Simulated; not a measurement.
# SnO2: muon and muonium states

Aim: the sites at which an implanted muon comes to rest in SnO2, and what a muon-spin experiment would see there. The muon is a hydrogen atom in the runs.

Method: DFT, PBE, plane-wave PAW, PAW set soft_2, spin-polarised where the cell is neutral, scalar-relativistic.

**1. Starting point**

The cell holds 25 atoms: 8 Sn, 16 O and 1 H. Its edges and angles: a = 7.319 Å, b = 7.319 Å, c = 7.319 Å, α = 120.0°, β = 60.0°, γ = 90.0°. It derives from SnO2. Nearest the centre at fractional (0.099, 0.381, 0.625): H25 at 0.00 Å, O21 at 1.73 Å, O15 at 1.75 Å, O17 at 1.81 Å, Sn7 at 1.89 Å, O13 at 1.91 Å, Sn4 at 2.11 Å, Sn6 at 2.69 Å. The cell carries charge +1.

**2. Start at (0.099, 0.381, 0.625), cell charge +1**

The muon is put into a void, 1.73 Å from the nearest atom. The cell has one electron fewer, as for a bare positive muon.

File input.yaml:

```yaml
crystal:
  lattice:
    - [5.175256, 0.0, -5.175256]
    - [-5.175256, 0.0, -5.175256]
    - [5.175256, 5.175256, 0.0]
  atoms:
    - { symbol: Sn, position: [0.5, 0.5, 0.0] }
    - { symbol: Sn, position: [0.0, 0.0, 0.0] }
    - { symbol: Sn, position: [0.5, 0.0, 0.0] }
    - { symbol: Sn, position: [0.0, 0.5, 0.0] }
    - { symbol: Sn, position: [0.5, 0.5, 0.5] }
    - { symbol: Sn, position: [0.0, 0.0, 0.5] }
    - { symbol: Sn, position: [0.0, 0.5, 0.5] }
    - { symbol: Sn, position: [0.5, 0.0, 0.5] }
    - { symbol: O, position: [0.330549, 0.508353, 0.838902] }
    - { symbol: O, position: [0.830549, 0.008353, 0.838902] }
    - { symbol: O, position: [0.508353, 0.830549, 0.161098] }
    - { symbol: O, position: [0.008353, 0.330549, 0.161098] }
    - { symbol: O, position: [0.830549, 0.330549, 0.661098] }
    - { symbol: O, position: [0.330549, 0.830549, 0.661098] }
    - { symbol: O, position: [0.330549, 0.330549, 0.338902] }
    - { symbol: O, position: [0.830549, 0.830549, 0.338902] }
    - { symbol: O, position: [0.169451, 0.169451, 0.661098] }
    - { symbol: O, position: [0.669451, 0.669451, 0.661098] }
    - { symbol: O, position: [0.669451, 0.169451, 0.338902] }
    - { symbol: O, position: [0.169451, 0.669451, 0.338902] }
    - { symbol: O, position: [0.991647, 0.669451, 0.838902] }
    - { symbol: O, position: [0.491647, 0.169451, 0.838902] }
    - { symbol: O, position: [0.169451, 0.991647, 0.161098] }
    - { symbol: O, position: [0.669451, 0.491647, 0.161098] }
    - { symbol: H, position: [0.0991, 0.38095, 0.62485] }
total_charge: 1
kpoints:
  mp_grid: { grid: [2, 2, 2] }
scf:
  lower_state_search: "off"
  occupations: { method: fermi_dirac, width: 0.02 }
hamiltonian:
  xc: pbe
output:
  efg: { contact_densities: true, quadrupole_moments_barn: { O: -0.02558 } }
  forces: true
# [... lines on directions and stored grids left out ...]
relax:
  f_tol: 0.03
  max_steps: 35
```

Command:

```console
dft run input.yaml --threads 4 --pin off --max-ram 8192MiB --backend cpu --events-out ev --progress --plain --runs-dir out
```

Numbers of over 12 decimals in the logs are rounded to 6 here.

Output:

```text
Sn: output.efg is read without spin–orbit coupling, which moves field gradients at and beside such atoms by some per cent and up to a factor of two; PAW files take it under magnetization.noncollinear and magnetization.spin_orbit
Engine: dft, aarch64-unknown-linux-gnu
Pseudopotentials: kind: paw
Pseudopotential: Sn, paw, valence charge 14, recommended cutoff 420 eV (normal), Sn.paw
Pseudopotential: O, paw, valence charge 6, recommended cutoff 420 eV (normal), O.paw
Pseudopotential: H, paw, valence charge 1, recommended cutoff 420 eV (normal), H.paw
Functional definition: PBE
  parameter kappa = 0.804
  parameter beta = 0.066725
  exchange = pbe_x(kappa = kappa, mu = beta*pi^2/3)
  correlation = pbe_c(beta = beta)
Crystal: 25 atoms, lattice volume = 277.221 Å³
Basis set: ecut = 420 eV, 5521 PW (Γ), exchange–correlation on 100×100×100 points (8 copies of the dense FFT grid, shifted against one another)
Bands: 129, of which v1, the nominal top of the filled ones, is band 104 counted from 1 (103 counted from 0)
Symmetry: 1 space group operations
Space group: P1 (ITA 1), of the structure as read, at distance tolerance 6.5e-5 Å
k-points: 8
Non-local potential: Sn, projectors of the file, l = 0: 2, l = 1: 2, l = 2: 2, l = 3: 2
Non-local potential: O, projectors of the file, l = 0: 2, l = 1: 2, l = 2: 1
Non-local potential: H, projectors of the file, l = 0: 2, l = 1: 1
PAW form: soft (Blöchl's): semilocal exchange-correlation on the pseudo side does not see the compensation charge
PAW one-centre angular grid: Sn, 590 points (default); XC on 64 Gauss nodes
PAW one-centre angular grid: O, 110 points (default); XC on 64 Gauss nodes
PAW one-centre angular grid: H, 110 points (default); XC on 64 Gauss nodes
Initial density: superposition of atomic densities (neutral atoms scaled as one to the charged cell's electrons: chi_scale 0, normalization atom), corrected by the library's trained network
Initial wavefunctions: pseudopotential atomic-orbital guess
Functional: x = pbe(κ = 0.804, μ = 0.219515), c = pbe(β = 0.066725)
SCF iter   1: F=—  HF=-57294.314072 eV  |F-HF|=—  |Δ(HF+E_count)|=         —  Δρ=1.29e-2  dr2=5.03e-1  ethr=1.77e-3  ⟨swp⟩=5.5  Hψ=4054  notcnv=0  defer=59
preconditioner: auto → Resta (q_TF=auto, 2.601 Å⁻¹)  ε∞=3.9  [insulator: Δε(μ)=0.411 eV  Ē_g=19.044 eV  σ=0.020 eV  W_gap=1.00  n_scr=64 (ndim 8)  ℏωp=32.2 eV  f_vac=0.000  D(μ)=0.00/eV (n_scr^D=0)  ε∞_Penn≈3.9]
SCF iter   2: F=—  HF=-57294.173235 eV  |F-HF|=—  |Δ(HF+E_count)|=   1.41e-1  Δρ=6.01e-3  dr2=1.36e-1  ethr=2.42e-4  ⟨swp⟩=3.0  Hψ=1945  notcnv=0  defer=128
SCF iter   3: F=—  HF=-57294.120350 eV  |F-HF|=—  |Δ(HF+E_count)|=   5.29e-2  Δρ=9.99e-4  dr2=5.25e-3  ethr=6.53e-5  ⟨swp⟩=3.5  Hψ=1797  notcnv=0  defer=128
[...]
--- Forces (eV/Å), atoms counted from 1 ---
  atom   1  Sn     0.00381038    -0.00018623    -0.00991208
  atom   2  Sn     0.00410889    -0.00966016    -0.00185157
  atom   3  Sn     0.00468307    -0.00026389     0.00032325
  atom   4  Sn    -0.00294649     0.00019152     0.00596439
  atom   5  Sn    -0.00861325    -0.00014898    -0.00737866
  atom   6  Sn     0.00355586     0.00381485    -0.00241560
  atom   7  Sn    -0.00454919     0.00451732     0.00010834
  atom   8  Sn     0.00117918    -0.00128985     0.00923468
[...]
atom  22  O     -0.00923213    -0.00040405    -0.00694792
  atom  23  O     -0.00534000     0.00502957     0.00572043
  atom  24  O      0.00140684    -0.00451949    -0.00280958
  atom  25  H     -0.00363279    -0.00662529     0.00219633
  max |Σ_I F_I| component: 5.43e-7 eV/Å
--- PAW observables at the nuclei: V_zz in 10²¹ V/m², potentials from the cell's mean, atoms counted from 1 ---
[...]
atom  24  O  V_zz =   -11.444447   η = 0.1334   by run symmetry: allowed   C_q = +7.0786 MHz
            electrostatic potential = -628.015091 V   contact ρ = 2157.812334 e/Å³
  atom  25  H  V_zz =    +1.132497   η = 0.0002   by run symmetry: allowed
            electrostatic potential = -44.726204 V   contact ρ = 2.477235 e/Å³
--- Band table (eV; the first three rows and the last of 8) ---
  k-point 0: bands = [... 100 lower, 9.7171, 9.7800, 10.1651, 10.1655, 10.6774, 14.9378, 14.9396, 15.0739, ... 21 higher]
  k-point 1: bands = [... 100 lower, 9.9151, 9.9249, 10.0838, 10.1254, 13.6874, 13.7935, 14.4288, 14.5579, ... 21 higher]
  k-point 2: bands = [... 100 lower, 9.8752, 9.9101, 10.0609, 10.0684, 13.3018, 13.3578, 14.8469, 14.8983, ... 21 higher]
  k-point 7: bands = [... 100 lower, 9.9164, 9.9249, 10.0839, 10.1252, 13.6866, 13.7940, 14.4289, 14.5594, ... 21 higher]
--- Relaxed structure (9 steps of the walk, 9 accepted, 0 SCFs on fresh bases) ---
  F+E_penalty+E_count = -57297.42586993 eV   max|allowed force component| = 1.028e-2 eV/Å
  atoms:
    - { symbol: Sn, position: [0.496003, 0.507364, 0.000810584] }
    - { symbol: Sn, position: [-0.00859071, 0.00280044, 0.010040] }
    - { symbol: Sn, position: [0.498958, -0.00304325, -0.00575884] }
    - { symbol: Sn, position: [-0.010252, 0.508203, 0.010867] }
    - { symbol: Sn, position: [0.499701, 0.510236, 0.507538] }
    - { symbol: Sn, position: [-0.00778482, 0.00102841, 0.503692] }
    - { symbol: Sn, position: [-0.014285, 0.510961, 0.508225] }
    - { symbol: Sn, position: [0.496910, 0.00366139, 0.506321] }
    - { symbol: O, position: [0.323531, 0.515774, 0.844189] }
    - { symbol: O, position: [0.827933, 0.013111, 0.842197] }
    - { symbol: O, position: [0.504797, 0.836413, 0.164780] }
    - { symbol: O, position: [0.00172586, 0.334025, 0.163214] }
    - { symbol: O, position: [0.825154, 0.334710, 0.663121] }
    - { symbol: O, position: [0.322832, 0.839369, 0.668481] }
    - { symbol: O, position: [0.312240, 0.323447, 0.368244] }
    - { symbol: O, position: [0.823100, 0.834421, 0.346628] }
[...]
- { symbol: O, position: [0.984020, 0.672715, 0.843891] }
    - { symbol: O, position: [0.481727, 0.178377, 0.853273] }
    - { symbol: O, position: [0.165133, 0.994984, 0.166344] }
    - { symbol: O, position: [0.657888, 0.493013, 0.167881] }
    - { symbol: H, position: [0.252438, 0.263758, 0.488066] }
[key lines of the parts left out:]
SCF converged after 6 iterations
Free energy (F): -57297.425870 eV
Fermi energy:    10.430951 eV
```

Run time: 46 s. Hardware: 4 threads of Arm Neoverse V1, shared host; peak memory 1.1 GiB; 2.9 min of CPU time.

Relaxation path:

```csv
step,energy less that of the first step (eV),largest force component (eV/Å)
1,0.0000,3.7698
2,-1.1304,1.7150
3,-1.8698,2.0211
4,-2.5982,1.6425
5,-3.1006,0.8091
6,-3.2917,0.2910
7,-3.3043,0.2081
8,-3.3074,0.0103
9,-3.3074,0.0103
```

The atoms that moved most (Å):

```csv
atom,dx,dy,dz,length
H25,0.692,-0.708,-0.187,1.008
O15,0.094,0.152,0.132,0.222
O17,-0.129,-0.071,-0.092,0.174
Sn7,-0.088,0.043,0.017,0.099
O22,-0.023,0.074,0.005,0.078
O24,-0.032,0.035,0.053,0.071
Sn4,-0.039,0.056,0.011,0.069
Sn5,-0.016,0.039,-0.051,0.066
```

The relaxed structure:

```xyz
25
Lattice="5.1753 0.0000 -5.1753 -5.1753 0.0000 -5.1753 5.1753 5.1753 0.0000" Properties=species:S:1:pos:R:3 pbc="T T T"
Sn   -0.0546    0.0042   -5.1927
Sn   -0.0070    0.0520    0.0300
Sn    2.5682   -0.0298   -2.5665
Sn   -2.6269    0.0562   -2.5770
Sn    2.5721    2.6266   -5.2267
Sn    2.5611    2.6067    0.0350
Sn   -0.0881    2.6302   -2.5704
Sn    5.1730    2.6203   -2.5906
O     3.3740    4.3689   -4.3436
O     8.5755    4.3586   -4.3526
O    -0.8634    0.8528   -6.9411
O    -0.8751    0.8447   -1.7376
O     5.9700    3.4318   -6.0026
O     0.7863    3.4596   -6.0147
O     1.8478    1.9058   -3.2898
O     1.7353    1.7939   -8.5781
O     3.2920    3.3500   -1.8462
O     3.3761    3.4348   -6.9380
O     4.3096    1.7991   -4.3355
O    -0.8181    1.7811   -4.3289
O     5.9784    4.3673   -8.5740
O     5.9858    4.4159   -3.4162
O    -3.4338    0.8609   -6.0039
O     1.7221    0.8688   -5.9562
H     2.4673    2.5259   -2.6714
```

Nearest to the muon at the end: O 1.07 Å, O 1.43 Å, Sn 2.56 Å, Sn 2.56 Å, Sn 2.56 Å, O 2.59 Å. The second moment of the nuclear dipoles gives a zero-field width Δ of 0.039 μs⁻¹, carried by rare isotopes, so the decay isn't the Gaussian Kubo-Toyabe form.

**3. Start at (0.099, 0.381, 0.625), neutral cell**

The muon is put into a void, 1.73 Å from the nearest atom. The cell keeps the electron, as for muonium.

input.yaml: that of step 2 with these lines changed.

```diff
@@ -30,4 +30,5 @@
     - { symbol: O, position: [0.669451, 0.491647, 0.161098] }
-    - { symbol: H, position: [0.0991, 0.38095, 0.62485] }
-total_charge: 1
+    - { symbol: H, position: [0.0991, 0.38095, 0.62485], spin: 0.8 }
+magnetization:
+  spin_polarized: true
 kpoints:
```

Output:

```text
[...]
Crystal: 25 atoms, lattice volume = 277.221 Å³
Basis set: ecut = 420 eV, 5521 PW (Γ), exchange–correlation on 100×100×100 points (8 copies of the dense FFT grid, shifted against one another)
Bands: 130, of which v1, the nominal top of the filled ones, is band 105 counted from 1 (104 counted from 0)
Symmetry: 1 space group operations
[...]
k-points: 8
[...]
Starting moments: Σ|m| = 0.8 μB on 1 of 25 sites
[...]
SCF iter   1: F=—  HF=-57285.397351 eV  |F-HF|=—  |Δ(HF+E_count)|=         —  Δρ=4.30e-2 (↑4.30e-2 ↓4.19e-2)  dr2=1.37e1  dr2_m=5.56e-2  M=0.750 μB ∫|m|=0.774 μB  β_m=0.30  ethr=3.10e-3  ⟨swp⟩=5.4  Hψ=8159  notcnv=0  defer=94
[...]
spin=Collinear: Resta preconditioning applied to the charge; magnetization (m = ρ↑ − ρ↓) channel mixes plain (no charge-response kernel on spin).
[...]
- { symbol: Sn, position: [-0.011115, 0.513254, 0.015628] }
    - { symbol: Sn, position: [0.495849, 0.509485, 0.506074] }
    - { symbol: Sn, position: [-0.011521, 0.000155556, 0.502488] }
    - { symbol: Sn, position: [-0.0090098, 0.507156, 0.503762] }
    - { symbol: Sn, position: [0.501964, -0.000224021, 0.502119] }
    - { symbol: O, position: [0.322292, 0.516094, 0.844115] }
    - { symbol: O, position: [0.830543, 0.019021, 0.842887] }
    - { symbol: O, position: [0.505007, 0.837746, 0.165659] }
    - { symbol: O, position: [0.00765884, 0.330813, 0.154832] }
    - { symbol: O, position: [0.826466, 0.333439, 0.661288] }
    - { symbol: O, position: [0.319503, 0.841860, 0.665829] }
    - { symbol: O, position: [0.314567, 0.325907, 0.363626] }
    - { symbol: O, position: [0.821964, 0.833244, 0.349083] }
[...]
- { symbol: O, position: [0.981002, 0.675550, 0.847668] }
    - { symbol: O, position: [0.485468, 0.176918, 0.847489] }
    - { symbol: O, position: [0.164289, 0.992074, 0.164299] }
    - { symbol: O, position: [0.660057, 0.496840, 0.167265] }
    - { symbol: H, position: [0.236441, 0.247801, 0.519902] }
[key lines of the parts left out:]
SCF converged after 9 iterations
Magnetization: 0.0000 μB (104.5000 up, 104.5000 down)
Free energy (F): -57284.781379 eV
Fermi energy:    13.339839 eV
```

Run time: 2.4 min. Hardware: 4 threads; peak memory 1.3 GiB; 9.3 min of CPU time.

The steps of the relaxation:

```csv
step,energy less that of the first step (eV),largest force component (eV/Å)
1,0.0000,2.2473
2,-0.3308,0.9631
3,-0.8224,1.6831
4,-1.7006,1.9680
5,-2.4531,1.2011
6,-2.7535,0.3729
7,-2.7768,0.1049
8,-2.7836,0.1022
9,-2.7852,0.0109
```

The atoms that moved most (Å):

```csv
atom,dx,dy,dz,length
H25,0.857,-0.543,-0.022,1.015
O17,-0.168,-0.109,-0.131,0.239
O15,0.069,0.128,0.107,0.180
O14,-0.091,0.024,-0.001,0.094
Sn4,-0.045,0.081,-0.011,0.093
Sn6,-0.048,0.013,0.059,0.077
O10,-0.035,0.021,-0.055,0.068
Sn7,-0.064,0.019,0.010,0.068
```

Final coordinates:

```xyz
25
Lattice="5.1753 0.0000 -5.1753 -5.1753 0.0000 -5.1753 5.1753 5.1753 0.0000" Properties=species:S:1:pos:R:3 pbc="T T T"
Sn   -0.0602   -0.0020   -5.1991
Sn   -0.0116    0.0467    0.0249
Sn    2.5609   -0.0056   -2.5902
Sn   -2.6329    0.0809   -2.5987
Sn    2.5485    2.6191   -5.2029
Sn    2.5401    2.6005    0.0588
Sn   -0.0642    2.6071   -2.5780
Sn    5.1975    2.5986   -2.5966
O     3.3655    4.3685   -4.3389
O     8.5620    4.3622   -4.3967
O    -0.8647    0.8573   -6.9491
O    -0.8711    0.8013   -1.7517
O     5.9739    3.4223   -6.0028
O     0.7425    3.4458   -6.0104
O     1.8232    1.8819   -3.3146
O     1.7482    1.8066   -8.5661
O     3.2532    3.3119   -1.8845
O     3.3776    3.4360   -6.9368
O     4.3283    1.7984   -4.3458
O    -0.8480    1.7695   -4.3316
O     5.9677    4.3869   -8.5731
O     5.9828    4.3860   -3.4280
O    -3.4337    0.8503   -5.9845
O     1.7103    0.8656   -5.9872
H     2.6318    2.6906   -2.5061
```

Nearest to the muon at the end: O 1.08 Å, O 1.40 Å, Sn 2.57 Å, Sn 2.57 Å, Sn 2.57 Å, O 2.59 Å. The cell's moment is 0.00 μB: the start moment was lost and the run ended unpolarised, so it gives no muonium coupling; whether a polarised solution lies lower at this site wasn't tested.

**4. Start at (0.267, 0.562, 1.031), cell charge +1**

The muon is put 1.07 Å from its nearest atom, a rough guess at a bonding site. The cell has one electron fewer, as for a bare positive muon.

input.yaml: that of step 3 with these lines changed.

```diff
@@ -30,5 +30,4 @@
     - { symbol: O, position: [0.669451, 0.491647, 0.161098] }
-    - { symbol: H, position: [0.0991, 0.38095, 0.62485], spin: 0.8 }
-magnetization:
-  spin_polarized: true
+    - { symbol: H, position: [0.26706, 0.56218, 1.03062] }
+total_charge: 1
 kpoints:
@@ -43,3 +42,2 @@
   forces: true
-# [... lines on directions and stored grids left out ...]
 relax:
```

Output:

```text
[...]
Crystal: 25 atoms, lattice volume = 277.221 Å³
Basis set: ecut = 420 eV, 5521 PW (Γ), exchange–correlation on 100×100×100 points (8 copies of the dense FFT grid, shifted against one another)
Bands: 129, of which v1, the nominal top of the filled ones, is band 104 counted from 1 (103 counted from 0)
Symmetry: 1 space group operations
[...]
k-points: 8
[...]
SCF iter   1: F=—  HF=-57294.433210 eV  |F-HF|=—  |Δ(HF+E_count)|=         —  Δρ=1.09e-2  dr2=2.77e-1  ethr=1.77e-3  ⟨swp⟩=5.8  Hψ=4255  notcnv=0  defer=47
[...]
SCF iter   6: F=-57294.306171 eV  HF=-57294.306171 eV  |F-HF|=2.15e-7  |Δ(HF+E_count)|=   7.96e-7  Δρ=1.27e-5  dr2=4.03e-7  ethr=5.96e-9  ⟨swp⟩=3.0  Hψ=3492  notcnv=0
SCF 1 converged in 6 iterations: F = -57294.306171 eV  dr2 = 4.03e-7
[...]
- { symbol: Sn, position: [-0.00756998, 0.489949, 0.00373536] }
    - { symbol: Sn, position: [0.506353, 0.489965, 0.490473] }
    - { symbol: Sn, position: [-0.00105354, -0.00445051, 0.507240] }
    - { symbol: Sn, position: [-0.00189934, 0.500145, 0.506332] }
    - { symbol: Sn, position: [0.502851, -0.014109, 0.496821] }
    - { symbol: O, position: [0.318982, 0.537487, 0.864622] }
    - { symbol: O, position: [0.829914, 0.00470099, 0.842770] }
    - { symbol: O, position: [0.511537, 0.821041, 0.159142] }
    - { symbol: O, position: [0.00850289, 0.321912, 0.164706] }
    - { symbol: O, position: [0.834701, 0.321991, 0.659489] }
    - { symbol: O, position: [0.330050, 0.821118, 0.661138] }
    - { symbol: O, position: [0.329422, 0.321973, 0.338345] }
    - { symbol: O, position: [0.831966, 0.821135, 0.340496] }
[...]
- { symbol: O, position: [0.990783, 0.664003, 0.843835] }
    - { symbol: O, position: [0.488615, 0.167468, 0.840077] }
    - { symbol: O, position: [0.179370, 0.956316, 0.143843] }
    - { symbol: O, position: [0.671356, 0.480486, 0.159903] }
    - { symbol: H, position: [0.259235, 0.716785, 0.984139] }
[key lines of the parts left out:]
SCF converged after 6 iterations
Free energy (F): -57297.425916 eV
Fermi energy:    10.430987 eV
```

The job ended after 44 s (4 threads; peak memory 1.1 GiB; 2.7 min of CPU time).

The steps of the relaxation:

```csv
step,energy less that of the first step (eV),largest force component (eV/Å)
1,0.0000,7.0238
2,-1.5986,1.5914
3,-1.9013,0.5365
4,-2.0877,0.8211
5,-2.2463,1.7631
6,-2.5349,1.0841
7,-2.8195,0.9759
8,-3.0480,0.6969
9,-3.1187,0.0787
10,-3.1197,0.0062
```

The atoms that moved most (Å):

```csv
atom,dx,dy,dz,length
H25,-1.081,-0.241,-0.760,1.343
O23,0.145,-0.089,0.132,0.215
O9,-0.078,0.133,-0.091,0.179
Sn1,0.105,0.023,0.022,0.109
Sn4,0.032,0.019,0.091,0.099
Sn8,0.071,-0.016,0.058,0.094
O12,0.064,0.019,0.044,0.080
O24,0.061,-0.006,0.048,0.078
```

Nearest to the muon at the end: O 1.07 Å, O 1.43 Å, Sn 2.56 Å, Sn 2.56 Å, Sn 2.56 Å, O 2.59 Å. The second moment of the nuclear dipoles gives a zero-field width Δ of 0.039 μs⁻¹, carried by rare isotopes, so the decay isn't the Gaussian Kubo-Toyabe form.

[end of part 1 of 2]

[Logs are printed without paths, hosts, clocks, repeated set-up lines and the standing remarks that a program may print on its own settings, such as how far it seeks lower states.]

[Hosts, paths, dates, database ids (printed as entryN), source tags and the programs' standing remarks are cut or masked in the printed files.]
